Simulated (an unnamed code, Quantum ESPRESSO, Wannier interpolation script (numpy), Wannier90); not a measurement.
# Spin Hall response of SnSb

Wanted: a Wannier model of SnSb with spin–orbit coupling and its spin Hall conductivity.

Calculated with the unnamed code; PBE, plane waves, spinors with spin–orbit coupling; Wannier interpolation.

## Step 1: Starting point

It takes space group P4/mmm (No. 123, tetragonal). Conventional cell: a = 3.100 Å, b = 3.100 Å, c = 6.062 Å, α = 90.00°, β = 90.00°, γ = 90.00°. Nearest to Sn lie 2 Sb at 3.03 Å and 4 Sn at 3.10 Å. Sb has 2 Sn at 3.03 Å and 4 Sb at 3.10 Å nearest. Farther neighbours are not listed.

The cell is taken from the Materials Project. The cell comes from a database of computed structures and need not be a phase that has been made.

## Step 2: The state with spin–orbit coupling

A spin Hall current needs spin–orbit coupling here, so the states are spinors from the start. The run fixes the density and the energy scale for the windows of the Wannier step. A path through the zone is solved too, as a test for the model.

Input file input.yaml:

```yaml
crystal:
  lattice:
    - [3.09984644, 0.0, 0.0]
    - [0.0, 3.09984644, 0.0]
    - [0.0, 0.0, 6.06215699]
  atoms:
    - { symbol: Sn, position: [0.0, 0.0, 0.0] }
    - { symbol: Sb, position: [0.0, 0.0, 0.5] }
kpoints:
  mp_grid: { grid: [7, 7, 4] }
  band_path:
    path:
      - [0.0, 0.0, 0.0]
      - [0.0, 0.5, 0.0]
      - [0.5, 0.5, 0.0]
      - [0.0, 0.0, 0.0]
      - [0.0, 0.0, 0.5]
      - [0.0, 0.5, 0.5]
    npoints: 15
scf:
  occupations: { method: fermi_dirac, width: 0.05 }
  n_extra_bands: 9
  max_iter: 120
  lower_state_search: "off"
hamiltonian:
  xc: pbe
  pseudopotentials: { kind: nc_fr }
magnetization:
  noncollinear: true
  spin_orbit: true
basis:
  ecutwfc: 870.0
output:
  write_bands: true
  eigenvalues: true
checkpoint:
  write: ck
```

Run with:

```bash
dft run input.yaml --threads 4 --pin off --max-ram 9216MiB --backend cpu --events-out ev --progress --plain --runs-dir out
```

Numbers of over 12 decimals in the logs are rounded to 6 here.

The log of the run:

```text
Warning: basis.ecutwfc = 870 eV is below the records' recommended 1088.45545 eV, and the density's cutoff is lower with it unless basis.ecutrho_ratio is high enough to keep the records' density cutoff: compare with a run at a higher cutoff
scf.n_extra_bands = 9 over 29 filled bands (N_el = 29.0): the run solves 38 bands
Engine: dft, aarch64-unknown-linux-gnu
Pseudopotentials: kind: nc_fr
Pseudopotential: Sn, nc_fr, valence charge 14, recommended cutoff 979.609905 eV (normal), Sn.nc_fr.paw (PseudoDojo's, or run here from an input of PseudoDojo's: the run reads no file of this project's for it)
Pseudopotential: Sb, nc_fr, valence charge 15, recommended cutoff 1088.45545 eV (normal), Sb.nc_fr.paw (PseudoDojo's, or run here from an input of PseudoDojo's: the run reads no file of this project's for it)
Functional definition: PBE
  parameter kappa = 0.804
  parameter beta = 0.066725
  exchange = pbe_x(kappa = kappa, mu = beta*pi^2/3)
  correlation = pbe_c(beta = beta)
non-collinear run that drives no moment, with spin-orbit: no starting moment large enough to seed its density (crystal.atoms[].spin), no starting occupations that ask for one, no magnetisation constraint and no magnetic field, so the semilocal B_xc is pinned to zero
Crystal: 2 atoms, lattice volume = 58.252 Å³
Basis set: ecut = 870 eV, 3429 PW (Γ)
Bands: 38, of which v1, the nominal top of the filled ones, is band 29 counted from 1 (28 counted from 0)
Symmetry: 16 space group operations + 16 with time reversal
Magnetic group: BNS 123.340 (UNI 1000), of the structure as read, at distance tolerance 3.9e-5 Å
k-points: 30 of 196
Projection manifold: j_resolved (fully-relativistic pseudo-atomic orbitals)
Non-local potential: Sn, projectors of the file, l = 0: 2, l = 1: 4, l = 2: 4, l = 3: 4
Non-local potential: Sb, projectors of the file, l = 0: 2, l = 1: 4, l = 2: 4, l = 3: 4
Initial density: superposition of atomic densities (chi_scale 0.1, normalization cell, long waves kept (reshape's long-wave potential 0.02 eV rms))
Initial wavefunctions: pseudopotential atomic-orbital guess
Functional: x = pbe(κ = 0.804, μ = 0.219515), c = pbe(β = 0.066725)
SCF iter   1: F=—  HF=-4617.229010 eV  |F-HF|=—  |Δ(HF+E_count)|=         —  Δρ=1.54e-2  dr2=3.19e-1  dr2_m=0.00e0 (ungated)  ethr=3.10e-3  |M|=0.00e0 ∫|m|=0.00e0 μB  |m|>n=0.0e0 m-floor=0.0e0 τ_xc=0.0e0  β_m=0.30  ⟨swp⟩=9.4  Hψ=2997  notcnv=0  defer=2
preconditioner: auto → Kerker (q_TF=auto, 2.429 Å⁻¹)  [metal: Δε(μ)=0.029 eV  Ē_g=8.919 eV  σ=0.050 eV  W_gap=0.14  n_scr=16 (ndim 8)  ℏωp=14.6 eV  f_vac=0.000  D(μ)=1.56/eV (n_scr^D=8)]
spin=Noncollinear: Kerker preconditioning applied to the charge; magnetization (m_x, m_y, m_z) channels mix plain (no charge-response kernel on spin).
SCF iter   2: F=—  HF=-4617.209964 eV  |F-HF|=—  |Δ(HF+E_count)|=   1.90e-2  Δρ=1.19e-2  dr2=1.84e-1  dr2_m=0.00e0 (ungated)  ethr=1.10e-3  |M|=0.00e0 ∫|m|=0.00e0 μB  |m|>n=0.0e0 m-floor=0.0e0 τ_xc=0.0e0  β_m=0.64  ⟨swp⟩=1.2  Hψ=699  notcnv=0  defer=8
SCF iter   3: F=—  HF=-4617.187285 eV  |F-HF|=—  |Δ(HF+E_count)|=   2.27e-2  Δρ=2.39e-3  dr2=3.17e-3  dr2_m=0.00e0 (ungated)  ethr=6.35e-4  |M|=0.00e0 ∫|m|=0.00e0 μB  |m|>n=0.0e0 m-floor=0.0e0 τ_xc=0.0e0  β_m=0.82  ⟨swp⟩=3.3  Hψ=944  notcnv=0  defer=14
SCF iter   4: F=—  HF=-4617.187724 eV  |F-HF|=—  |Δ(HF+E_count)|=   4.39e-4  Δρ=7.91e-4  dr2=6.52e-4  dr2_m=0.00e0 (ungated)  ethr=1.09e-5  |M|=0.00e0 ∫|m|=0.00e0 μB  |m|>n=0.0e0 m-floor=0.0e0 τ_xc=0.0e0  β_m=0.91  ⟨swp⟩=2.8  Hψ=1042  notcnv=0  defer=58
SCF iter   5: F=—  HF=-4617.187885 eV  |F-HF|=—  |Δ(HF+E_count)|=   1.61e-4  Δρ=2.57e-4  dr2=5.53e-5  dr2_m=0.00e0 (ungated)  ethr=2.25e-6  |M|=0.00e0 ∫|m|=0.00e0 μB  |m|>n=0.0e0 m-floor=0.0e0 τ_xc=0.0e0  β_m=0.96  ⟨swp⟩=2.0  Hψ=660  notcnv=0  defer=58
SCF iter   6: F=—  HF=-4617.187896 eV  |F-HF|=—  |Δ(HF+E_count)|=   1.09e-5  Δρ=6.21e-5  dr2=1.48e-6  dr2_m=0.00e0 (ungated)  ethr=1.91e-7  |M|=0.00e0 ∫|m|=0.00e0 μB  |m|>n=0.0e0 m-floor=0.0e0 τ_xc=0.0e0  β_m=0.98  ⟨swp⟩=2.0  Hψ=683  notcnv=0  defer=68
SCF iter   7: F=-4617.187896 eV  HF=-4617.187896 eV  |F-HF|=6.25e-8  |Δ(HF+E_count)|=   5.66e-7  Δρ=2.31e-5  dr2=9.43e-8  dr2_m=0.00e0 (ungated)  ethr=3.45e-10  |M|=0.00e0 ∫|m|=0.00e0 μB  |m|>n=0.0e0 m-floor=0.0e0 τ_xc=0.0e0  ⟨swp⟩=8.5  Hψ=2471  notcnv=0
SCF 1 converged in 7 iterations: F = -4617.187896 eV  dr2 = 9.43e-8
NSCF: frozen V_eff on 76 k-points
SCF converged after 7 iterations
Magnetization: |M| = 0.0000 μB,  M = (+0.0000, +0.0000, +0.0000) μB
Absolute magnetization: 0.0000 μB (∫|m|)
  site 0: m = (+0.0000, +0.0000, +0.0000) μB, |m| = 0.0000 μB  (R = 1.25 Å)
  site 1: m = (+0.0000, +0.0000, +0.0000) μB, |m| = 0.0000 μB  (R = 1.25 Å)
Free energy (F): -4617.187896 eV
Harris-Foulkes:  -4617.187896 eV  (|F-HF|=6.25e-8)
Internal energy: -4617.179286 eV  (E = F + TS)
E sigma→0 (E₀):  -4617.183591 eV
Entropy (-TS):   -0.008610 eV (-4.305 meV/atom)
Fermi energy:    10.340206 eV
--- Per-component energies (eV) ---
  E_band       = -247.287203
  E_kinetic    = 2725.727930
  E_local      = -2042.827035  (includes V_loc(G=0)·N_el)
  E_nonlocal   = -2370.981618
  E_hartree    = 1080.321714
  E_xc         = -1217.010191
  E_vxc        = -719.859856  (∫ρ·V_xc dr)
  E_ewald      = -2792.410086
  E_smearing   = -0.008610  (= −TS)
  E_closure    = 0.000000  (closes the sum)
  Σ components = -4617.187896   (vs F -4617.187896, Δ=0.00e0)
--- Band table (eV; the first three rows and the last of 30) ---
  k-point 0: bands = [... 25 lower, 5.1759, 13.6984, 13.6984, 14.4114, 14.4114, 15.2302, 15.2302, 16.8805, ... 5 higher]
  k-point 1: bands = [... 25 lower, 6.5751, 12.6055, 12.6055, 14.0287, 14.0287, 14.5905, 14.5905, 16.4674, ... 5 higher]
  k-point 2: bands = [... 25 lower, 9.0555, 9.6630, 9.6630, 14.1840, 14.1840, 14.8329, 14.8329, 16.0457, ... 5 higher]
  k-point 29: bands = [... 25 lower, 7.7035, 8.1800, 8.1800, 9.0982, 9.0982, 9.5424, 9.5424, 13.5347, ... 5 higher]
```

It took 15 s on 4 threads of Arm Neoverse V2, shared host; peak memory 0.88 GiB.

Numbers from this step:

```
Fermi energy : 10.34 eV
```

The run, held to time reversal, converged; its Fermi energy lies at 10.34 eV on this program's zero.

The cutoff lies under the one recommended for these potentials, to save time; total energies need not be converged at it.

## Step 3: The Wannier set

The dense sums are done on a tight-binding model made from this coarse mesh. The frozen window covers the Fermi energy, where the model has to be best; the outer window reaches high to give the trial orbitals states to project on.

Trial orbitals: Sn 5s, Sn 5p, Sb 5s and Sb 5p (16 spinor functions). The windows are counted from the Fermi energy of the run before: outer to 12.3 eV above it, frozen to 1.5 eV.

input.yaml, the sections that differ from step 2:

```yaml
kpoints:
  mp_grid: { grid: [7, 7, 4] }
checkpoint:
  read: ck
  post_process_only: true
output:
  wannier:
    kmesh: [5, 5, 3]
    projections:
      - { species: Sn, l: s, shell: 5 }
      - { species: Sn, l: p, shell: 5 }
      - { species: Sb, l: s, shell: 5 }
      - { species: Sb, l: p, shell: 5 }
    seedname: w
    disentanglement: { window: [-1.66, 22.66], frozen_window: [-1.66, 11.85] }
# crystal, scf, hamiltonian, magnetization, basis: as in step 2
```

The log of the run:

```text
[...]
Crystal: 2 atoms, lattice volume = 58.252 Å³
Basis set: ecut = 870 eV, 3429 PW (Γ)
Bands: 38, of which v1, the nominal top of the filled ones, is band 29 counted from 1 (28 counted from 0)
Symmetry: 16 space group operations + 16 with time reversal
[...]
k-points: 30 of 196
Projection manifold: j_resolved (fully-relativistic pseudo-atomic orbitals)
[...]
Stability of the state it starts from, as read at its close in the noncollinear treatment: not read negative (Ritz values of 1 − χ₀K, real part plus size of imaginary part, from 0.81 to 0.96, by its mixing steps under the symmetry group of the SCF that read it)
[...]
NSCF: frozen V_eff on 30 k-points
SCF 1: post-processed at a frozen density
[...]
WARN: eigensolver did not converge in 4 slots of this pass, the one above among them; of largest residual over every band (k=1): 2 band(s) unlocked (lowest unlocked band 36, counted from 0; max residual 1.79e-4 eV among the unlocked bands, 1.79e-4 eV over every band); of lowest unlocked band (k=0): band 36
the Wannier pass solved 15 of the 75 points of its mesh, and has the states at the others by symmetry: states obtained by the crystal's operations at points that were solved too leave a residual of 3.25e-13 eV (read by the count's bands and the next), within 6.67e-6 eV
[...]
post-processed at a frozen density (a non-self-consistent diagonalisation pass)
Frozen density: held to its close (this run's Kohn–Sham map moves it by 1.000 times the closing residual that it is held to, a close tighter than 2.5e-8 e/Å³ being held as that figure; up to 4 times is held)
Magnetization: |M| = 0.0000 μB,  M = (+0.0000, +0.0000, +0.0000) μB
Absolute magnetization: 0.0000 μB (∫|m|)
  site 0: m = (+0.0000, +0.0000, +0.0000) μB, |m| = 0.0000 μB  (R = 1.25 Å)
  site 1: m = (+0.0000, +0.0000, +0.0000) μB, |m| = 0.0000 μB  (R = 1.25 Å)
Free energy (F): -4617.187896 eV
[...]
Internal energy: -4617.179286 eV  (E = F + TS)
E sigma→0 (E₀):  -4617.183591 eV
Entropy (-TS):   -0.008610 eV (-4.305 meV/atom)
Fermi energy:    10.340206 eV
[...]
--- Band table (eV; the first three rows and the last of 30) ---
  k-point 0: bands = [... 25 lower, 5.1759, 13.6984, 13.6984, 14.4114, 14.4114, 15.2302, 15.2302, 16.8805, ... 5 higher]
  k-point 1: bands = [... 25 lower, 6.5751, 12.6055, 12.6055, 14.0287, 14.0287, 14.5905, 14.5905, 16.4674, ... 5 higher]
  k-point 2: bands = [... 25 lower, 9.0555, 9.6630, 9.6630, 14.1840, 14.1840, 14.8329, 14.8329, 16.0457, ... 5 higher]
  k-point 29: bands = [... 25 lower, 7.7035, 8.1800, 8.1800, 9.0982, 9.0982, 9.5424, 9.5424, 13.5347, ... 5 higher]
```

Wall time 26 s (4 threads); peak memory 0.95 GiB.

The run warns that some states missed the solver's threshold; the test on the path below shows whether that reached the model.

The run wrote the overlaps, projections and energies for the next step.

## Step 4: Berry-phase sums

The spin Berry curvature peaks sharply where spin–orbit coupling splits states near the Fermi energy, so the sum is repeated on finer meshes, and a temperature smooths the occupation step.

A script picks the subspace from the projections, lowers the spread by a short descent, and takes spin and orbital operators from the orthonormalised projections. Pairs of states closer than 0.02 eV are damped in the spin and orbital sums (the key broadening serves the optics alone). Meshes are rounded to multiples of the Wannier mesh, and the results are averaged over the point group, which imposes its zeros and equalities. The tops of the windows are set anew from the energies on the Wannier mesh. 

Input file berry.in:

```
seed = w
model = projections
fermi_energy = 10.34021
temperature = 300
threads = 4
electrons = 9
meshes = 30 30 18  65 65 39  95 95 57
reduce_mesh = true
outer_window = -1.66 21.31
frozen_window = -1.66 13.28
subspace_iterations = 15
spread_steps = 150
start = atomic
broadening = 0.2
bands_file = bands.tsv
path = 0 0 0  0 0.5 0  0.5 0.5 0  0 0 0  0 0 0.5  0 0.5 0.5
check_window = 1.5
```

Run with:

```bash
python berry.py berry.in
```

The log of the run:

```text
Wannier interpolation of Berry-phase quantities

 bands 50, functions 16, k-points 75 (5 5 3), neighbours 6
 states in the outer window: 20 to 28; frozen: 6 to 14
 subspace: Omega_I = 25.1796 A^2 after 14 iterations; least singular value of the projections 4.09e-01; spread descent 15 steps; share on the trial orbitals 0.9955
 total spread 36.4181 A^2
   n      centre (A)                     spread (A^2)
   1    0.0000    0.0000    0.0000     1.6603
   2    0.0000    0.0000    0.0000     1.6603
   3    0.0000    0.0000    0.0000     2.7202
   4    0.0000    0.0000    0.0000     2.7202
   5    0.0000    0.0000    0.0000     2.6258
   6    0.0000    0.0000    0.0000     2.6258
[...]
sums are averaged over 32 operations of the point group (16 with time reversal)
 Fermi level of the model for 9 electrons at 300 K: 10.1908 eV (-149 meV from the typed one)

 bands on the path within 1.5 eV of the Fermi level: miss against the run's own, r.m.s. 158.7 meV, largest 349 meV (378 levels)
 model ready after 2 s

 anomalous Hall conductivity at the Fermi level (S/cm)
   mesh            T = 0: yz          zx          xy    |  T: yz          zx          xy       seconds   points summed
   30   30   18          0.0         0.0         0.0  |         0.0         0.0         0.0       1.5     16200
   65   65   39          0.0         0.0         0.0  |         0.0         0.0         0.0       1.4     14700
   95   95   57          0.0         0.0         0.0  |         0.0         0.0         0.0       3.7     41250
 mesh 30 30 18: spin Hall z:xy x:yz y:zx    -187.6    -194.1    -231.3; orbital    -692.4    -830.1    -988.7; Nernst   0.000   0.000   0.000
 mesh 65 65 39: spin Hall z:xy x:yz y:zx    -208.9    -209.7    -251.6; orbital    -747.8    -820.7    -981.3; Nernst   0.000   0.000   0.000
 mesh 95 95 57: spin Hall z:xy x:yz y:zx    -204.1    -211.6    -254.5; orbital    -775.7    -823.6   -1049.0; Nernst   0.000   0.000   0.000
 largest part removed by the averaging on the shifted mesh 30 30 18 (noise of model and mesh): ahc 0, shc 45, ohc 62

 at the Fermi level, T = 300 K: states below 9.000, density of states 1.162 /eV a cell
[...]
plasma energies xx yy zz (eV):   10.086   10.086    8.859
[...]
spin Hall conductivity ((hbar/e) S/cm); rows current, columns field
   x         0.0        0.0        0.0
             0.0        0.0     -211.6
             0.0      254.5        0.0
   y         0.0        0.0      211.6
             0.0        0.0        0.0
          -254.5        0.0        0.0
   z         0.0     -204.1        0.0
           204.1        0.0        0.0
             0.0        0.0        0.0
 orbital (atom-centred) Hall conductivity ((hbar/e) S/cm); rows current, columns field
   x         0.0        0.0        0.0
             0.0        0.0     -823.6
             0.0     1049.0        0.0
   y         0.0        0.0      823.6
             0.0        0.0        0.0
         -1049.0        0.0        0.0
   z         0.0     -775.7        0.0
           775.7        0.0        0.0
             0.0        0.0        0.0
[...]
done after 9 s
```

It took 8.8 s on 4 threads; peak memory 0.14 GiB.

The model misses the run's bands near the Fermi energy by more than 50 meV r.m.s. or 400 meV, so its sums are not taken as properties.

Numbers from this step:

- least singular value of the projections: 0.4085
- miss along the path near the Fermi energy, r.m.s.: 0.1587 eV
- miss along the path near the Fermi energy, largest: 0.3488 eV

## Step 5: Outcome

```yaml
hall_conductivities: none obtained
```

In words: No Hall value is taken from this chain: the model missed its limits, as told above.

[Logs and program files are shortened in this print: banners, set-up blocks, solver, clock and traceback lines can be left out without a mark of their own.]

[Logs are printed without paths, hosts, clocks, repeated set-up lines and the standing remarks that a program may print on its own settings, such as how far it seeks lower states.]

[Hosts, paths, dates, database ids (printed as entryN), source tags and the programs' standing remarks are cut or masked in the printed files.]

[Where a cell is said to come from a database of computed structures, the database is the Materials Project.]

[Lattice constants of own cells that a recipe calls measured were typed without a cited source.]

[This study's Quantum ESPRESSO runs used version 7.5.]
